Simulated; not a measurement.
# The substitutional impurity Cs_Mg in MgO (Fm-3m) at charge +1, part 2 of 2

How does the lattice of MgO (Fm-3m) respond to Cs_Mg at charge +1, and which states lie at the filling edge? The model is a cell of 54 host atoms with 1 Mg taken out and 1 Cs put in.

Plane-wave PAW DFT, r2SCAN; relaxation and single points of a defect supercell at fixed charge in a uniform background.

So far: The structure; Relaxation, r2SCAN.

## Step 3: Levels and charges at this geometry

Level of this step: plane-wave PAW DFT, r2SCAN; single point of a charged defect supercell on the structure relaxed with r2SCAN; PAW set soft_1.

The relaxed structure is kept and the sampling changed to a 2×2×2 shifted mesh. This run also reports how far each state near the gap is spread.

The sampling is now a 2×2×2 shifted mesh.

qp1.point/input.yaml reads:

```yaml
crystal:
  checkpoint: "../qp1.relax_smeared.run"
  host: checkpoint
total_charge: 1
basis:
  ecutwfc: 500
  xc_grid: 2
hamiltonian:
  xc: r2scan
  pseudopotentials: { kind: paw, paw: { folder: soft_1 } }
kpoints:
  mp_grid: { grid: [2, 2, 2], shift: [0.5, 0.5, 0.5] }
scf:
  occupations: { method: fermi_dirac, width: 0.01 }
  max_iter: 80
output:
  forces: true
  eigenvalues: true
  charged_corrections:
    epsilon: 3.24
    static_epsilon: 10.37
    defect_position: [0.666667, 0.666667, 0.333333]
  eigenstates: { localisation: true }
  populations: true
  band_densities: [{ bands: [v1, v1] }, { bands: [c1, c1] }]
  write_density: true
  write_potential: true
  volumetric_format: npy
  elf: true
checkpoint:
  read: "../qp1.relax_smeared.run"
  write: "../qp1.point.run"
  compress: false
  write_wavefunctions: false
  write_every: 100000
```

Command:

```bash
dft run input.yaml --threads 4 --pin off --max-ram 7536MiB --backend cpu --events-out ev --progress --plain --runs-dir out
```

Numbers of over 12 decimals in the logs are rounded to 6 here.

Log:

```text
[...]
crystal.checkpoint: the structure is that of <dir>, a `relax` run, at its step 24: its result, under r2scan at a charge of 1 e; 54 atoms read, 0 with a starting moment; crystal.structure_sha256 for this input is
[...]
Crystal: 54 atoms, lattice volume = 502.776 Å³
Basis set: ecut = 500 eV, 12675 PW (Γ), exchange–correlation on 144×144×144 points (8 copies of the dense FFT grid, shifted against one another)
Bands: 269, of which v1, the nominal top of the filled ones, is band 215 counted from 1 (214 counted from 0)
Symmetry: 1 space group operations
[...]
k-points: 4 of 8 (time reversal used)
[...]
Stability of the state it starts from, as read at its close in the unpolarized treatment: not read negative (Ritz values of 1 − χ₀K, real part plus size of imaginary part, from 1.2 to 1.8, by its mixing steps under no symmetry)
[...]
SCF iter   9: F=-71210.606053 eV  HF=-71210.606053 eV  |F-HF|=7.48e-9  |Δ(HF+E_count)|=   3.76e-8  Δρ=1.76e-6  dr2=1.39e-8  dr2_τ=1.52e-9  ethr=2.33e-11  ⟨swp⟩=6.0  Hψ=5764  notcnv=0
SCF 1 converged in 9 iterations: F = -71210.606053 eV  dr2 = 1.39e-8
[...]
SCF converged after 9 iterations
Free energy (F): -71210.606053 eV
[...]
Internal energy: -71210.606053 eV  (E = F + TS)
E sigma→0 (E₀):  -71210.606053 eV
Fermi energy:    9.244645 eV
[...]
--- Forces (eV/Å), atoms counted from 1 ---
  atom   1  Mg    -0.18246453     0.00985375    -0.04678259
  atom   2  O     -0.00597303     0.00191601    -0.00369960
  [... 25 atoms left out ...]
  atom  28  O     -0.06674582     0.00383436     0.00314724
  [... 3 atoms left out ...]
  atom  32  O      0.02112087     0.02040470     0.02158683
  atom  33  Mg     0.00379028    -0.00130730    -0.02510332
  atom  34  O     -0.40233376    -0.01515025     0.56917141
  [... 9 atoms left out ...]
  atom  44  O      0.00451564     0.00379202    -0.06650101
  atom  45  Mg    -0.00670251    -0.00780407    -0.00625939
  atom  46  O     -0.01482047     0.02163114    -0.01837341
  atom  47  Mg     0.00770376    -0.01589180    -0.01816734
  [... 2 atoms left out ...]
  atom  50  O      0.57039159    -0.01709140    -0.40448818
  atom  51  Cs    -0.01094139     0.03201687    -0.00594036
  [... 3 atoms left out ...]
  max |Σ_I F_I| component: 7.22e-3 eV/Å
--- Charged-cell corrections in eV (Makov–Payne, q = +1.000 e, ε = 3.240 of the electrons, 10.370 with the ions) ---
[...]
E_corr1          = +0.807157  (monopole, q²α_M/2εL)
  F Makov-Payne    = n/a  (the rows are of the electrons' constant alone; dft place-levels tells what screens the charge)
[...]
--- Band table (eV) ---
[...]
[... further k-points left out ...]
--- Löwdin populations: 54 sites ---
  site symbol       q [e]
     0     Mg      8.4239
     1      O      7.4235
  [... 25 atoms left out ...]
    27      O      7.3529
  [... 3 atoms left out ...]
    31      O      7.4099
    32     Mg      8.4311
    33      O      7.1362
  [... 9 atoms left out ...]
    43      O      7.3530
    44     Mg      8.4305
    45      O      7.4100
    46     Mg      8.4313
  [... 2 atoms left out ...]
    49      O      7.1362
    50     Cs      7.4328
  [... 3 atoms left out ...]
  spilling = 0.008911 (of n_electrons = 430.000000)
--- Band densities, each state counted as filled ---
  window                                       electrons  max residual (eV)  cut levels
  bands: [v1, v1]                               2.000000             1.8e-9           0
  bands: [c1, c1]                               2.000000             4.4e-5           0
```

It took 79 s on 4 threads of Arm Neoverse V2, shared host; peak memory 3.4 GiB.

The column dr2 measures how far the density is from self-consistency, as an energy; F and HF (Harris–Foulkes) agree once it is small.

Under r2SCAN at a 2×2×2 shifted mesh the largest force component on this structure is 0.57 eV/Å, so it isn't at rest in these settings.

States next to the filling edge at the first k-point, on the run's own zero (eigenstates.tsv). The participation number counts the atoms that a state is spread over, of 54; bands count from 0.

```
spin  band  energy (eV)  occupation  participation  largest share on  share
both   209        7.839        2.00           20.9               O32   0.10
both   210        7.888        2.00           21.0               O32   0.09
both   211        7.928        2.00           17.5               O28   0.12
both   212        8.100        2.00           25.3               O28   0.07
both   213        8.107        2.00           25.6               O32   0.07
both   214        8.725        2.00            4.8               O32   0.32
both   215        9.945        0.00            5.4              Cs51   0.27
both   216       14.421        0.00           50.6              Mg39   0.04
both   217       16.101        0.00           21.9              Mg39   0.12
both   218       16.301        0.00           18.0              Cs51   0.16
both   219       16.499        0.00            8.9              Cs51   0.28
```

Under r2SCAN at the first k-point of a 2×2×2 shifted mesh, the highest filled state is spread over 5 of 54 atoms, and the lowest empty one, 1.22 eV above it, is spread over 5 of 54 atoms.

Valence electrons by atom (Löwdin), nearest atoms first, with the excess over far atoms of the same element, which can also hold differences between inequivalent host sites (the log counts sites from 0):

```
atom  distance from the centre (Å)  electrons  excess
Cs51                          0.59      7.433       -
 O28                          2.15      7.353  -0.065
 O44                          2.15      7.353  -0.065
 O46                          2.37      7.410  -0.008
 O32                          2.37      7.410  -0.008
 O34                          2.38      7.136  -0.282
 O50                          2.39      7.136  -0.282
Mg45                          2.86      8.430   0.000
```

Smooth density of the highest filled band in the bc plane at fractional x = 0.667, through the centre, with atoms of Mg and Cs within 0.45 Å of it.

Values in units of 1e-2 Å⁻³, 13 rows by 16 columns, each cell a mean:
```
 0.0  0.0  0.0  0.0  0.0  0.0  0.0  0.0  0.0  0.0  0.0  0.0  0.0  0.0  0.0  0.0
 0.0  0.0  0.0  0.0  0.0  0.0  0.0  0.0  0.0  0.0  0.0  0.0  0.0  0.0  0.0  0.0
 0.0  0.0  0.0  0.0  0.0  0.0  0.0  0.0  0.0  0.0  0.0  0.0  0.0  0.0  0.0  0.0
 0.0  0.0  0.0  0.0  0.0  0.0  0.0  0.0  0.0  0.0  0.0  0.0  0.0  0.0  0.0  0.0
 0.0  0.0  0.0  0.0  0.0  0.0  0.0  0.0  0.1  0.1  0.0  0.0  0.0  0.0  0.0  0.0
 0.0  0.0  0.0  0.0  0.0  0.0  0.0  0.1  0.2  0.2  0.1  0.1  0.0  0.0  0.0  0.0
 0.0  0.0  0.0  0.0  0.0  0.0  0.0  0.0  0.0  0.5  2.5  3.1  1.0  0.1  0.0  0.0
 0.0  0.0  0.0  0.0  0.0  0.0  0.0  0.0  0.0  0.9  6.0  8.5  5.3  1.0  0.1  0.0
 0.0  0.0  0.0  0.0  0.0  0.0  0.0  0.0  0.0  0.1  0.8  0.0 -0.3  0.9  0.1  0.0
 0.0  0.0  0.0  0.0  0.0  0.0  0.0  0.0  0.0  0.0  0.5  4.2  7.6  7.1  1.7  0.1
 0.0  0.0  0.0  0.0  0.0  0.0  0.0  0.0  0.0  0.0  0.0  0.5  2.5  3.6  1.6  0.2
 0.0  0.0  0.0  0.0  0.0  0.0  0.0  0.0  0.0  0.0  0.0  0.1  0.2  0.2  0.1  0.0
 0.0  0.0  0.0  0.0  0.0  0.0  0.0  0.0  0.0  0.0  0.0  0.0  0.1  0.1  0.1  0.0
```
Columns run along b (8.9 Å), rows up along c (8.9 Å). Atoms in or near the plane, at fractional coordinates: Mg at (0.01, 0.98), Mg at (0.03, 0.33), Mg at (0.00, 0.67), Mg at (0.33, 0.00), Mg at (0.35, 0.33), Mg at (0.33, 0.67), Mg at (0.67, 0.00), Cs at (0.73, 0.33), Mg at (0.66, 0.68).

Smooth density of the lowest empty band in the bc plane at fractional x = 0.667, through the centre, with atoms of Mg and Cs within 0.45 Å of it.

Ten steps, logarithmic in the rise over the least value, from '0' (-0.05 Å⁻³) to '9' (0.14 Å⁻³), each cell a mean:
```
7777777777777777777777777
7777777777777777777777777
7777777777777777777777777
7777777777777777777777777
7777777777777777777777777
7777777777777777777777777
7777777777777777777777777
7777777777777777777777777
7777777777777777777777777
7777777777777777777777777
7777777777777777777777777
7777777777777778877777777
7777777777777778998777777
7777777777777778999777777
7777777777777778888877777
7777777777777777740777777
7777777777777777776777777
7777777777777777789997777
7777777777777777789998777
7777777777777777777888777
7777777777777777777777777
7777777777777777777777777
7777777777777777777777777
7777777777777777777777777
```
Columns run along b (8.9 Å), rows up along c (8.9 Å). Atoms in or near the plane, at fractional coordinates: Mg at (0.01, 0.98), Mg at (0.03, 0.33), Mg at (0.00, 0.67), Mg at (0.33, 0.00), Mg at (0.35, 0.33), Mg at (0.33, 0.67), Mg at (0.67, 0.00), Cs at (0.73, 0.33), Mg at (0.66, 0.68).

ELF in the bc plane at fractional x = 0.667, through the centre, with atoms of Mg and Cs within 0.45 Å of it. It is the smooth field of the valence electrons, not physical close to the nuclei.

Ten even steps from '0' (0.03) to '9' (0.89), each cell a mean:
```
1210000222200001223000003
2320121012101220122002201
0100132000000231000002320
0000011100110111001101220
0122100001221000001210000
0023100100132002201220001
2001101331011013220110023
1200001212100003122000022
2310000222200001332000003
2210121012100110011012200
0000132100000000000013420
0010012100100002321002331
0122000000220026886310110
1012100110121049999851001
3201101332000049966996103
1120000312200028950499503
3231000122300005983389711
1220021012200101699899720
0000022100000220148998620
1221011100110111002455310
1343100000221000000011000
0133100100132001100110000
2011102331011003320010013
2200001212100003112000022
```
Columns run along b (8.9 Å), rows up along c (8.9 Å). Atoms in or near the plane, at fractional coordinates: Mg at (0.01, 0.98), Mg at (0.03, 0.33), Mg at (0.00, 0.67), Mg at (0.33, 0.00), Mg at (0.35, 0.33), Mg at (0.33, 0.67), Mg at (0.67, 0.00), Cs at (0.73, 0.33), Mg at (0.66, 0.68).

From the caveats of place-levels on the r2SCAN run of this state at a 2×2×2 shifted mesh, each cut to its opening words:

- charge +1: it parts from the run at its places by a charge that spreads by about 1.6 Å along one vector (1.3 Å or more is wide), by its potential at epsilon 3.24, taken [...]
- charge +1: its alignment with the host at atomic sites is doubtful: the cell is too small to show whether the defect's potential has decayed: take a larger one
- charge +1: the far atoms show a dipole or second moment of the defect's charge, for which the correction takes or leaves out 0.282 eV: further moments aren't read, and [...]

## Step 4: Results

| Item | Value |
| --- | --- |
| charge | +1 |
| total moment | none, the run has no spin polarisation |
| energy over the lowest state of this charge, uncorrected | 0.37 eV |
| energy gained in the first finished relaxation of this state as set up | 5.75 eV, from the randomly displaced start |
| largest displacement from the ideal sites | 0.58 Å |
| neighbours of Cs51 | O 2.09, O 2.09, O 2.45, O 2.45, O 2.59, O 2.59 Å |
| correction by place-levels, image charge and alignment (r2SCAN) | 0.70 eV |
| move of Cs51 off its site | 0.58 Å |
| highest filled state at the first k-point | spread over 5 of 54 atoms |
| lowest empty state at the first k-point | 1.22 eV above it, spread over 5 of 54 atoms |

In words: At charge +1 the cell relaxes by 5.75 eV from its start (a figure that depends in part on that start) in its first finished relaxation; after the last one (r2SCAN) atoms stand up to 0.58 Å from the ideal sites; at the first k-point the highest filled state is spread over 5 of 54 atoms and the lowest empty one lies 1.22 eV above it. place-levels (r2SCAN) holds charge +1 at 2 μB (lowest) and 0 μB (0.36 eV over the lowest), and puts (+1/0) at 1.02 eV above the valence top, with a gap of 5.68 eV. Another run of this charge, with another spin or start, lies 0.37 eV lower under r2SCAN at a 2×2×2 shifted mesh, so this is not the ground state. The energy fell by 5.752 eV from the randomly displaced start; against the sites as typed, Cs51 ends farthest off, by 0.58 Å, once the mean shift is taken out. Fixed occupations did not converge here, and a width of 0.01 eV did. What this leaves open: the images are only 8.9 Å apart; r2SCAN makes the gap too small and tends to spread out bound carriers; spin–orbit coupling, which can matter with heavy atoms, is left out; force components of up to 0.57 eV/Å remain in a run at the final settings.

[Logs are printed without paths, hosts, clocks, repeated set-up lines and the standing remarks that a program may print on its own settings, such as how far it seeks lower states.]

[Hosts, paths, dates, database ids (printed as entryN), source tags and the programs' standing remarks are cut or masked in the printed files.]

[A defect's name tells the site on which it was built; relaxed atoms can leave that site.]

[For some hosts the program warned that the k-mesh of the response run may be too coarse for force constants and the static dielectric constant; such warnings are not shown here.]
